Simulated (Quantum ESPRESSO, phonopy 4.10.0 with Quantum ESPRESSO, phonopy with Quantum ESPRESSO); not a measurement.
## TbP: heat capacity C_V against temperature, fitted and tested on a withheld row

System: TbP, 1 Tb and 1 P in the cell, space group Fm-3m. Cell as run: a = 3.965, b = 3.965, c = 3.965 Å, angles 60.0, 60.0, 60.0°, 2 atoms.

Method: DFT PBEsol, scalar-relativistic, plane waves, PseudoDojo norm-conserving, 4f in core pseudopotentials (phonopy 4.10.0 with Quantum ESPRESSO 7.5). Settings shared by all rows: cutoff 42 Ry, 5×5×5 k-mesh, Marzari-Vanderbilt occupations, smearing width 0.02 Ry, 2×2×2 supercell, displacement 0.02 Å, n displaced cells 2. The files freeze the 4f shell of Tb into the core, so its moment is left out. These are harmonic frequencies at zero temperature: anharmonic shifts and linewidths and thermal expansion are left out. Spin-orbit coupling is left out, which can matter for the heavy elements here. The 4f electrons are frozen in the core as for a trivalent ion, in files made for PBE, so their moments and any magnetic order are left out. The relaxation ran at 42 Ry, under the 50 Ry recommended for these files; the stress of so short a basis can leave the cell about one per cent too small.

Harmonic thermodynamic functions per atom, summed over the density of states scaled to three modes an atom; melting is ignored.

The table, with one value held back:

```
temperature (K)  heat capacity C_V (J/mol-atom/K)
              0                              0.00
             50                              6.21
            100                             14.30
            200                             21.09
            300                             23.08
            400                             23.86
            500                             24.24
            600                             24.45
            700                             24.58
            800                             24.67
            900                             24.72
           1000                                 ?
```

Q: Fit the rows given and predict the heat capacity C_V at temperature = 1000 K.

**Law.** At high temperature the harmonic heat capacity approaches 3R as C_V = 3R (1 − Θ²/20T² + b/T⁴), a parabola in 1/T², with Θ the second-moment Debye temperature. Only rows above 0.85 × 3R are used. In symbols, C_V = c0 + c1 w + c2 w², w = 10⁴/T², with heat capacity C_V in J/mol-atom/K.

**Fit.** Least squares on 7 rows gives c0 = 24.945, c1 = -18.1042 and c2 = 11.8699.

```
temperature (K)         w  computed     fit  computed − fit
            300   0.11111     23.08  23.080           0.000
            400    0.0625     23.86  23.860           0.000
            500      0.04     24.24  24.240           0.000
            600  0.027778     24.45  24.451          -0.001
            700  0.020408     24.58  24.580           0.000
            800  0.015625     24.67  24.665           0.005
            900  0.012346     24.72  24.723          -0.003
```

The intercept, 24.95, stands against 3R = 24.94 J/(mol K). From the linear term, Θ = √(−20 × 10⁴ c1 / c0) = 381 K.

**Prediction.** At temperature = 1000 K, w = 0.01, so the law predicts 24.765 J/mol-atom/K. The computed value is 24.76 J/mol-atom/K, within one unit of its last digit of the prediction. The row lies beyond the fitted rows, so this is an extrapolation. The miss is of the size of the rounding of the printed values.

[Host names and launcher messages were left out of these logs when they were recorded.]

[Logs are printed without paths, hosts, clocks, repeated set-up lines and the standing remarks that a program may print on its own settings, such as how far it seeks lower states.]

[Hosts, paths, dates, database ids (printed as entryN), source tags and the programs' standing remarks are cut or masked in the printed files.]
